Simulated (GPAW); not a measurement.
Consider LiTaO3 (R3c).

```xyz
10
Lattice="2.5770 1.4878 4.5943 -2.5770 1.4878 4.5943 0.0000 -2.9757 4.5943" Properties=species:S:1:pos:R:3 pbc="T T T"
Ta    0.0000    0.0000    6.8791
Ta    0.0000    0.0000   13.7706
O    -1.6422    0.2208    5.9294
O     1.0123    1.3118    5.9294
O     0.6299   -1.5326    5.9294
O     1.5647   -0.1760    8.2266
O    -0.6299    1.4430    8.2266
O    -0.9348   -1.2670    8.2266
Li    0.0000    0.0000    3.0212
Li    0.0000    0.0000    9.9127
```

Absorber: atom 9, with 3 O at 2.04 Å and 3 O at 2.31 Å (strongly distorted octahedral, site symmetry 3). Method: GPAW, LDA, full core hole (charged cell), 10-atom cell with 5.2 Å between holes, 5×5×5 k points, dipole transitions, Gaussian full width 0.9 eV up to 4 eV, rising linearly to 3.5 eV at 25 eV, without spin-orbit coupling.

Where do the maxima of the Li K edge fall?

Main maxima up to 24 eV above the zero (height): 4.9 eV (4.40) and 11.8 eV (0.87). A K edge sees empty p states on the absorber. The total-energy difference plus the lowest empty eigenvalue puts the zero at 57.94 eV. One term is added: -3.34 eV, since the hole is spin-paired here and a spin-polarised one costs that much less in the free atom (computed apart). The photon energy is then 54.60 eV. The tabulated edge of the element is 54.7 eV. The functional and the charged cell's background leave an error in such absolute values: in the free atom LDA prices this hole 1.0 eV below PBE (computed apart), and PBE is itself good to a few eV.

The Li K spectrum (energy from the lowest empty level; intensity scaled to a mean of 1 over the first 20 eV; polarised curves are means over the symmetry-equivalent atoms):

```
E (eV)  isotropic  ε ⊥ c  ε ∥ c
 -2.00       0.00   0.00   0.00
 -1.25       0.00   0.00   0.00
 -0.50       0.01   0.01   0.01
  0.25       0.11   0.12   0.11
  1.00       0.21   0.22   0.19
  1.75       0.29   0.36   0.14
  2.50       0.23   0.20   0.29
  3.25       0.96   0.40   2.09
  4.00       2.24   1.28   4.16
  4.75       4.35   3.39   6.26
  5.50       3.47   4.22   1.98
  6.25       2.48   3.39   0.68
  7.00       1.77   2.26   0.78
  7.75       0.93   1.10   0.60
  8.50       0.72   0.76   0.64
  9.25       0.63   0.69   0.49
 10.00       0.47   0.52   0.38
 10.75       0.68   0.71   0.61
 11.50       0.86   0.87   0.82
 12.25       0.85   0.83   0.91
 13.00       0.79   0.76   0.86
 13.75       0.73   0.75   0.69
 14.50       0.68   0.76   0.52
 15.25       0.63   0.71   0.47
 16.00       0.56   0.59   0.51
 16.75       0.48   0.45   0.54
 17.50       0.41   0.36   0.50
 18.25       0.36   0.32   0.44
 19.00       0.35   0.33   0.39
 19.75       0.36   0.36   0.36
 20.50       0.38   0.40   0.35
 21.25       0.40   0.42   0.36
 22.00       0.40   0.41   0.38
 22.75       0.39   0.39   0.40
 23.50       0.38   0.36   0.42
 24.25       0.37   0.34   0.43
 25.00       0.36   0.31   0.45
 25.75       0.36   0.30   0.48
 26.50       0.37   0.29   0.52
 27.25       0.38   0.29   0.55
 28.00       0.39   0.30   0.57
 28.75       0.40   0.32   0.55
 29.50       0.41   0.35   0.52
 30.25       0.41   0.37   0.49
 31.00       0.42   0.40   0.48
 31.75       0.44   0.42   0.48
```

The holes are only 5.2 Å apart, so the shape is probably not converged with cell size; no larger cell was run here. The mesh is coarse (0.30 Å⁻¹ between points), so small maxima may be mesh ripples. The structure is a published determination, not relaxed.

Run times and hardware (GPAW, LDA, LiTaO3, 10 atoms, cutoff 500 eV), all on 4 MPI ranks of Intel Xeon Platinum 8488C (Sapphire Rapids), shared host:

| run | k-mesh | spectrum's k-mesh | empty bands | core hole | wall time |
| --- | --- | --- | --- | --- | --- |
| SCF | 6×6×6 | – | – | – | 88 s |
| core-level spectrum | 4×4×4 | 5×5×5 | 76 | FCH | 80 s |

[Banner, clock and machine lines of the logs are left out without a mark of their own.]

[Logs are printed without paths, hosts, clocks, repeated set-up lines and the standing remarks that a program may print on its own settings, such as how far it seeks lower states.]

[Hosts, paths, dates, database ids (printed as entryN), source tags and the programs' standing remarks are cut or masked in the printed files.]

[Lists of maxima count a maximum above −3 eV only where it reaches 4 % of the highest in the window and stands out from its surroundings by 2 % of it (1.5 % where it reaches 55 %); shoulders and weaker maxima are passed over, and of the rest the first, up to two pre-edge ones and the few strongest are named.]
